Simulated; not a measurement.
# Charge state −1 of V_K in KZnF3 (Pm-3m), part 2 of 2

One charge state (−1) of a vacancy in KZnF3 (Pm-3m), run in a cell of 40 host atoms with 1 K taken out.

Plane-wave PAW DFT, PBEsol; relaxation and single points of a defect supercell at fixed charge in a uniform background.

So far: The structure; Geometry, PBEsol.

### Step 3. Single point on the relaxed structure

Level of this step: plane-wave PAW DFT, PBEsol; single point of a charged defect supercell on the structure relaxed with PBEsol.

Defect states can disperse in a cell of this size, so the energy is taken again at a 2×2×2 shifted mesh, on the relaxed structure. This run also reports how far each state near the gap is spread.

The sampling is now a 2×2×2 shifted mesh.

qm1.point/input.yaml reads:

```yaml
crystal:
  checkpoint: "../qm1.relax.run"
  host: checkpoint
total_charge: -1
basis:
  ecutwfc: 420
  xc_grid: 2
hamiltonian:
  xc: pbesol
kpoints:
  mp_grid: { grid: [2, 2, 2], shift: [0.5, 0.5, 0.5] }
scf:
  occupations: { method: fermi_dirac, width: 0.01 }
  max_iter: 60
output:
  forces: true
  eigenvalues: true
  charged_corrections:
    epsilon: 2.43
    static_epsilon: 9.94
    defect_position: [0.5, 0.5, 0.5]
  eigenstates: { localisation: true }
  populations: true
  band_densities: [{ bands: [v1, v1] }, { bands: [c1, c1] }]
  write_density: true
  write_potential: true
  volumetric_format: npy
checkpoint:
  read: "../qm1.relax.run"
  write: "../qm1.point.run"
  compress: false
  write_wavefunctions: false
  write_every: 100000
```

Started as:

```bash
$ dft run input.yaml --threads 2 --pin off --max-ram 3768MiB --backend cpu --events-out ev --progress --plain --runs-dir out
```

Numbers of over 12 decimals in the logs are rounded to 6 here.

The log of the run:

```text
[...]
crystal.checkpoint: the structure is that of <dir>, a `relax` run, at its step 4: its result, under pbesol at a charge of -1 e; 39 atoms read, 0 with a starting moment; crystal.structure_sha256 for this input is
[...]
Crystal: 39 atoms, lattice volume = 532.195 Å³
Basis set: ecut = 420 eV, 10395 PW (Γ), exchange–correlation on 120×120×120 points (8 copies of the dense FFT grid, shifted against one another)
Bands: 203, of which v1, the nominal top of the filled ones, is band 164 counted from 1 (163 counted from 0)
Symmetry: 1 space group operations
[...]
k-points: 4 of 8 (time reversal used)
[...]
SCF iter   6: F=-56096.347706 eV  HF=-56096.347706 eV  |F-HF|=7.36e-9  |Δ(HF+E_count)|=   6.66e-7  Δρ=3.04e-6  dr2=8.39e-8  ethr=3.05e-11  ⟨swp⟩=12.5  Hψ=6091  notcnv=0
SCF 1 converged in 6 iterations: F = -56096.347706 eV  dr2 = 8.39e-8
[...]
WARN: The input density's exchange-correlation potential varies sharply where the density is thin. Do not read a vacuum level from v_tot or v_xc, or from such a field of the output density. [...]
SCF converged after 6 iterations
Free energy (F): -56096.347706 eV
[...]
Internal energy: -56096.347706 eV  (E = F + TS)
E sigma→0 (E₀):  -56096.347706 eV
Fermi energy:    5.653612 eV
[...]
--- Forces (eV/Å), atoms counted from 1 ---
  atom   1  K      0.00644052     0.00560662    -0.00366966
  atom   2  Zn     0.00190542     0.00494180    -0.00243950
  [... 7 atoms left out ...]
  atom  10  F      0.00666709     0.00193245     0.00276426
  [... 3 atoms left out ...]
  atom  14  F     -0.00540995     0.00071371     0.00104335
  [... 4 atoms left out ...]
  atom  19  F      0.00406259     0.00200615    -0.00273838
  atom  20  F      0.00582343    -0.00152069     0.00058346
  [... 9 atoms left out ...]
  atom  30  F      0.00111304    -0.00256525    -0.00788394
  [... 2 atoms left out ...]
  atom  33  F     -0.00572398     0.00170841    -0.00112222
  atom  34  F      0.00088975     0.00067368     0.00165790
  [... 2 atoms left out ...]
  atom  37  F     -0.00784218    -0.00082304    -0.00602527
  atom  38  F     -0.00468192    -0.00201179     0.00240255
  atom  39  F     -0.00386213    -0.00109259     0.00570125
  max |Σ_I F_I| component: 1.20e-5 eV/Å
--- Charged-cell corrections in eV (Makov–Payne, q = -1.000 e, ε = 2.430 of the electrons, 9.940 with the ions) ---
[...]
E_corr1          = +1.037362  (monopole, q²α_M/2εL)
  F Makov-Payne    = n/a  (the rows are of the electrons' constant alone; dft place-levels tells what screens the charge)
[...]
--- Band table (eV) ---
[...]
[... further k-points left out ...]
--- Löwdin populations: 39 sites ---
  site symbol       q [e]
     0      K      8.2030
     1     Zn     10.4535
  [... 7 atoms left out ...]
     9      F      7.7235
  [... 3 atoms left out ...]
    13      F      7.7234
  [... 4 atoms left out ...]
    18      F      7.7234
    19      F      7.7234
  [... 9 atoms left out ...]
    29      F      7.7234
  [... 2 atoms left out ...]
    32      F      7.7234
    33      F      7.7234
  [... 2 atoms left out ...]
    36      F      7.7234
    37      F      7.7234
    38      F      7.7234
  spilling = 0.004880 (of n_electrons = 328.000000)
--- Band densities, each state counted as filled ---
  window                                       electrons  max residual (eV)  cut levels
  bands: [v1, v1]                               2.000000             2.6e-9           4
  bands: [c1, c1]                               2.000000             5.7e-5           0
```

Wall time 57 s (2 threads of Arm Neoverse V2, shared host); peak memory 1.4 GiB.

In the SCF lines HF is the Harris–Foulkes energy and dr2 the Hartree energy of the density residual, in eV; the loop may stop once dr2 is under the threshold and the program's other checks hold. Hψ counts applications of the Hamiltonian.

Under PBEsol at a 2×2×2 shifted mesh the largest force component on this structure is 0.01 eV/Å.

From eigenstates.tsv, first k-point; energies on the run's zero. The participation number counts the atoms that a state is spread over, of 39; bands count from 0.

```tsv
spin	band	energy (eV)	occupation	participation	largest share on	share
both	158	2.403	2.00	22.5	Zn32	0.07
both	159	3.165	2.00	26.2	Zn22	0.06
both	160	3.167	2.00	25.9	Zn22	0.07
both	161	3.179	2.00	17.3	Zn17	0.09
both	162	3.199	2.00	18.8	Zn36	0.09
both	163	3.200	2.00	18.8	Zn2	0.09
both	164	8.100	0.00	31.0	Zn36	0.05
both	165	9.713	0.00	21.3	Zn17	0.09
both	166	9.715	0.00	21.7	Zn7	0.11
both	167	9.734	0.00	19.8	Zn36	0.12
both	168	10.808	0.00	20.8	Zn2	0.11
```

Under PBEsol at the first k-point of a 2×2×2 shifted mesh, the highest filled state is spread over 19 of 39 atoms, and the lowest empty one, 4.90 eV above it, is spread over 31 of 39 atoms.

Valence electrons by atom (Löwdin), nearest atoms first, with the excess over far atoms of the same element, which can also hold differences between inequivalent host sites (the log counts sites from 0):

```tsv
atom	distance from the centre (Å)	electrons	excess
F37	2.95	7.723	0.001
F30	2.96	7.723	0.001
F20	2.96	7.723	0.001
F14	2.96	7.723	0.001
F33	2.96	7.723	0.001
F39	2.96	7.723	0.001
F34	2.96	7.723	0.001
F38	2.96	7.723	0.001
```

Smooth density of the highest filled band in the ac plane at fractional y = 0.500, through the centre, with atoms of K and F within 0.45 Å of it.

Ten steps, logarithmic in the rise over the least value, from '0' (-0.01 × 1e-2 Å⁻³) to '9' (6.72 × 1e-2 Å⁻³), each cell a mean:
```
00000000000000000000000
00000000000000000000000
00000000000000000000000
00001321000000001321000
00014873000000014762000
00004984000000016973000
00003652000000014641000
00000110000000001210000
00000000000000000000000
00000000000000000000000
00000000000000000000000
00000000000000000000000
00000000000000000000000
00000000000000000000000
00000000000000000000000
00001331000000002320000
00003873000000015862000
00014984000000015973000
00002442000000002431000
00000100000000000010000
00000000000000000000000
00000000000000000000000
00000000000000000000000
```
Columns run along a (8.1 Å), rows up along c (8.1 Å). Atoms in or near the plane, at fractional coordinates: K at (0.00, 0.00), F at (0.24, 0.24), K at (0.00, 0.50), F at (0.24, 0.76), K at (0.50, 0.00), F at (0.76, 0.24), F at (0.76, 0.76).

Smooth density of the lowest empty band in the ac plane at fractional y = 0.500, through the centre, with atoms of K and F within 0.45 Å of it.

Ten even steps from '0' (0.000 Å⁻³) to '9' (0.051 Å⁻³), each cell a mean:
```
00000000000000000000000
00000000000000000000000
00000000000000000000000
00000000000000000000000
00000330000000001420000
00001871000000003940000
00000320000000001310000
00000000000000000000000
00000000000000000000000
00000000000000000000000
00000000000000000000000
00000000000000000000000
00000000000000000000000
00000000000000000000000
00000000000000000000000
00000100000000000100000
00001651000000002730000
00001661000000003830000
00000110000000000100000
00000000000000000000000
00000000000000000000000
00000000000000000000000
00000000000000000000000
```
Columns run along a (8.1 Å), rows up along c (8.1 Å). Atoms in or near the plane, at fractional coordinates: K at (0.00, 0.00), F at (0.24, 0.24), K at (0.00, 0.50), F at (0.24, 0.76), K at (0.50, 0.00), F at (0.76, 0.24), F at (0.76, 0.76).

Valence density in the ac plane at fractional y = 0.500, through the centre, with atoms of K and F within 0.45 Å of it. It is the smooth field of the valence electrons, not physical close to the nuclei.

Values in units of 1e0 e/Å³, 12 rows by 16 columns, each cell a mean:
```
2.9 1.3 0.2 0.0 0.0 0.1 0.6 2.5 3.0 1.2 0.2 0.0 0.0 0.1 0.6 2.4
0.3 0.2 0.2 0.6 0.7 0.2 0.1 0.3 0.3 0.2 0.1 0.5 0.8 0.3 0.1 0.3
0.0 0.1 0.8 6.4 7.2 1.0 0.1 0.0 0.0 0.0 0.4 4.2 8.5 2.2 0.2 0.0
0.0 0.1 0.4 2.9 3.2 0.5 0.1 0.0 0.0 0.0 0.2 2.0 3.9 1.1 0.1 0.0
0.8 0.3 0.1 0.1 0.1 0.1 0.0 0.0 0.0 0.0 0.0 0.1 0.2 0.1 0.2 0.6
3.7 1.7 0.2 0.0 0.0 0.0 0.0 0.0 0.0 0.0 0.0 0.0 0.0 0.1 0.8 3.1
3.0 1.3 0.1 0.0 0.0 0.0 0.0 0.0 0.0 0.0 0.0 0.0 0.0 0.1 0.6 2.5
0.3 0.2 0.1 0.3 0.3 0.1 0.0 0.0 0.0 0.0 0.1 0.3 0.4 0.2 0.1 0.3
0.0 0.1 0.6 4.8 5.8 0.9 0.1 0.0 0.0 0.0 0.3 3.5 6.7 1.7 0.1 0.0
0.0 0.1 0.6 4.3 5.2 0.8 0.1 0.0 0.0 0.0 0.3 3.1 5.9 1.5 0.1 0.0
0.8 0.3 0.1 0.2 0.3 0.1 0.2 0.7 0.8 0.3 0.1 0.2 0.3 0.2 0.2 0.7
3.7 1.7 0.2 0.0 0.0 0.1 0.8 3.2 3.7 1.6 0.2 0.0 0.0 0.1 0.8 3.1
```
Columns run along a (8.1 Å), rows up along c (8.1 Å). Atoms in or near the plane, at fractional coordinates: K at (0.00, 0.00), F at (0.24, 0.24), K at (0.00, 0.50), F at (0.24, 0.76), K at (0.50, 0.00), F at (0.76, 0.24), F at (0.76, 0.76).

### Step 4. One more run at this charge

The first relaxation is repeated from another random start, with a change in its input.

qm1.try0/input.yaml reads:

```yaml
crystal:
  lattice:
    - [4.0519145, 0.0, 0.0]
    - [0.0, 4.0519145, 0.0]
    - [0.0, 0.0, 4.0519145]
  atoms:
    - { symbol: K, position: [0.0, 0.0, 0.0] }
    - { symbol: Zn, position: [0.5, 0.5, 0.5] }
    - { symbol: F, position: [0.0, 0.5, 0.5] }
    - { symbol: F, position: [0.5, 0.0, 0.5] }
    - { symbol: F, position: [0.5, 0.5, 0.0] }
  supercell: [2, 2, 2]
  defects: [{ vacancy: 35 }]
total_charge: -1
basis:
  ecutwfc: 420
  xc_grid: 2
hamiltonian:
  xc: pbesol
kpoints:
  mp_grid: { grid: [1, 1, 1] }
scf:
  occupations: { method: fixed }
  max_iter: 60
output:
  forces: true
  charged_corrections:
    epsilon: 2.43
    static_epsilon: 9.94
    defect_position: [0.5, 0.5, 0.5]
relax:
  f_tol: 0.1
  max_steps: 40
  random_displacement: { amplitude: 0.05, seed: 5115 }
```

The log of the run:

```text
[...]
Crystal: 39 atoms, lattice volume = 532.195 Å³
Basis set: ecut = 420 eV, 10395 PW (Γ), exchange–correlation on 120×120×120 points (8 copies of the dense FFT grid, shifted against one another)
Bands: 203, of which v1, the nominal top of the filled ones, is band 164 counted from 1 (163 counted from 0)
Symmetry: 1 space group operations
k-points: 1
[...]
SCF iter   1: F=—  HF=-56096.120393 eV  |F-HF|=—  |Δ(HF+E_count)|=         —  Δρ=2.31e-2  dr2=1.65e0  ethr=1.77e-3  ⟨swp⟩=4.0  Hψ=634  notcnv=0  defer=37
[...]
SCF iter   7: F=-56095.585116 eV  HF=-56095.585127 eV  |F-HF|=1.04e-5  |Δ(HF+E_count)|=   1.21e-5  Δρ=6.81e-5  dr2=1.91e-5  ethr=1.73e-8  ⟨swp⟩=4.0  Hψ=580  notcnv=0
SCF 1 converged in 7 iterations: F = -56095.585116 eV  dr2 = 1.91e-5
[...]
relax step   1: F+E_penalty+E_count = -56095.58511618 eV  Δ(F+E_penalty+E_count) = +0.000e0 eV  max|allowed force component| = 1.121e0 eV/Å  Δτ_max = 0.0000 Å  (7 SCF iters, dr2 threshold 1.00e-4 eV, accepted)
[...]
relax step   2: F+E_penalty+E_count = -56096.11038451 eV  Δ(F+E_penalty+E_count) = -5.253e-1 eV  max|allowed force component| = 8.115e-1 eV/Å  Δτ_max = 0.1677 Å  (7 SCF iters, dr2 threshold 7.85e-5 eV, accepted)
[...]
relax step   4: F+E_penalty+E_count = -56096.35644505 eV  Δ(F+E_penalty+E_count) = -2.890e-6 eV  max|allowed force component| = 2.443e-2 eV/Å  Δτ_max = 0.0000 Å  (5 SCF iters, accepted)
NSCF: frozen V_eff on 1 k-points
[...]
SCF converged after 5 iterations
Free energy (F): -56096.356445 eV
[...]
--- Band table (eV) ---
[...]
--- Relaxed structure (4 steps of the walk, 4 accepted, 0 SCFs on fresh bases) ---
  F+E_penalty+E_count = -56096.35644505 eV   max|allowed force component| = 2.443e-2 eV/Å
  atoms:
    - { symbol: K, position: [0.000679, 0.000762, 0.000817] }
    - { symbol: Zn, position: [0.253661, 0.253258, 0.253543] }
    - { symbol: F, position: [0.000960, 0.248205, 0.249787] }
    - { symbol: F, position: [0.251323, 0.000716, 0.249677] }
    - { symbol: F, position: [0.250165, 0.250136, 0.000690] }
    - { symbol: K, position: [0.001000, 0.000740, 0.500697] }
    - { symbol: Zn, position: [0.253765, 0.253349, 0.748214] }
    - { symbol: F, position: [0.001106, 0.248345, 0.751521] }
    - { symbol: F, position: [0.251475, 0.000510, 0.752466] }
    - { symbol: F, position: [0.242945, 0.241692, 0.500957] }
    - { symbol: K, position: [0.000845, 0.500528, 0.001067] }
    - { symbol: Zn, position: [0.253617, 0.747915, 0.253483] }
    - { symbol: F, position: [0.000919, 0.753077, 0.249756] }
    - { symbol: F, position: [0.241083, 0.500447, 0.243145] }
[...]
- { symbol: K, position: [0.000997, 0.500382, 0.500454] }
    - { symbol: Zn, position: [0.253758, 0.748049, 0.748139] }
[...]
- { symbol: K, position: [0.501455, 0.000575, 0.000631] }
    - { symbol: Zn, position: [0.748234, 0.253322, 0.253498] }
[...]
- { symbol: K, position: [0.500993, 0.000785, 0.501041] }
    - { symbol: Zn, position: [0.748428, 0.253457, 0.748080] }
[...]
- { symbol: K, position: [0.501321, 0.500855, 0.000521] }
    - { symbol: Zn, position: [0.748310, 0.747978, 0.253431] }
[...]
- { symbol: F, position: [0.752222, 0.751823, 0.000959] }
    - { symbol: Zn, position: [0.748488, 0.748037, 0.748034] }
    - { symbol: F, position: [0.501162, 0.757396, 0.759388] }
    - { symbol: F, position: [0.760750, 0.500734, 0.759203] }
    - { symbol: F, position: [0.759593, 0.758541, 0.500640] }
[key lines of the parts left out:]
Fermi energy:    3.507565 eV
```

Elapsed: 18 s, on 2 threads; peak memory 0.65 GiB; 34 s of CPU time.

What was changed: loose forces. The energy moves by 0.4 meV alone, so this change doesn't matter here.

From the caveats of place-levels on the PBEsol run of this state at a 2×2×2 shifted mesh, each cut to its opening words:

- charge −1: how wide its charge is, is not read beside other atoms or cores, and a band state would take no correction
- charge −1: its alignment with the host at atomic sites is doubtful: the mean over the far sites moves by -0.2809 eV from their farther parts to their nearer, more than [...]

### Step 5. Outcome

* charge: −1
* total moment: none, the run has no spin polarisation
* energy gained in the first finished relaxation of this state as set up: 0.68 eV, from the randomly displaced start
* largest displacement from the ideal sites: 0.10 Å
* atoms nearest to the centre: F 2.95, F 2.96, F 2.96, F 2.96, F 2.96, F 2.96, F 2.96, F 2.96, F 2.96, F 2.97, F 2.97, F 2.97 Å
* correction by place-levels, image charge and alignment (PBEsol): 0.69 eV
* highest filled state at the first k-point: spread over 19 of 39 atoms
* lowest empty state at the first k-point: 4.90 eV above it, spread over 31 of 39 atoms

**Reading.** At charge −1 the cell relaxes by 0.68 eV from its start (a figure that depends in part on that start) in its first finished relaxation; after the last one (PBEsol) atoms stand up to 0.10 Å from the ideal sites; at the first k-point the highest filled state is spread over 19 of 39 atoms and the lowest empty one lies 4.90 eV above it. place-levels (PBEsol) holds charge −1 at 0 μB, and puts (0/−1) at 0.00 eV (with band filling) above the valence top, with a gap of 3.71 eV. The energy fell by 0.678 eV from the randomly displaced start; against the sites as typed, F23 ends farthest off, by 0.10 Å, once the mean shift is taken out. Keep in mind: the images are only 8.1 Å apart; PBEsol makes the gap too small and tends to spread out bound carriers.

[Logs are printed without paths, hosts, clocks, repeated set-up lines and the standing remarks that a program may print on its own settings, such as how far it seeks lower states.]

[Hosts, paths, dates, database ids (printed as entryN), source tags and the programs' standing remarks are cut or masked in the printed files.]

[A defect's name tells the site on which it was built; relaxed atoms can leave that site.]

[For some hosts the program warned that the k-mesh of the response run may be too coarse for force constants and the static dielectric constant; such warnings are not shown here.]
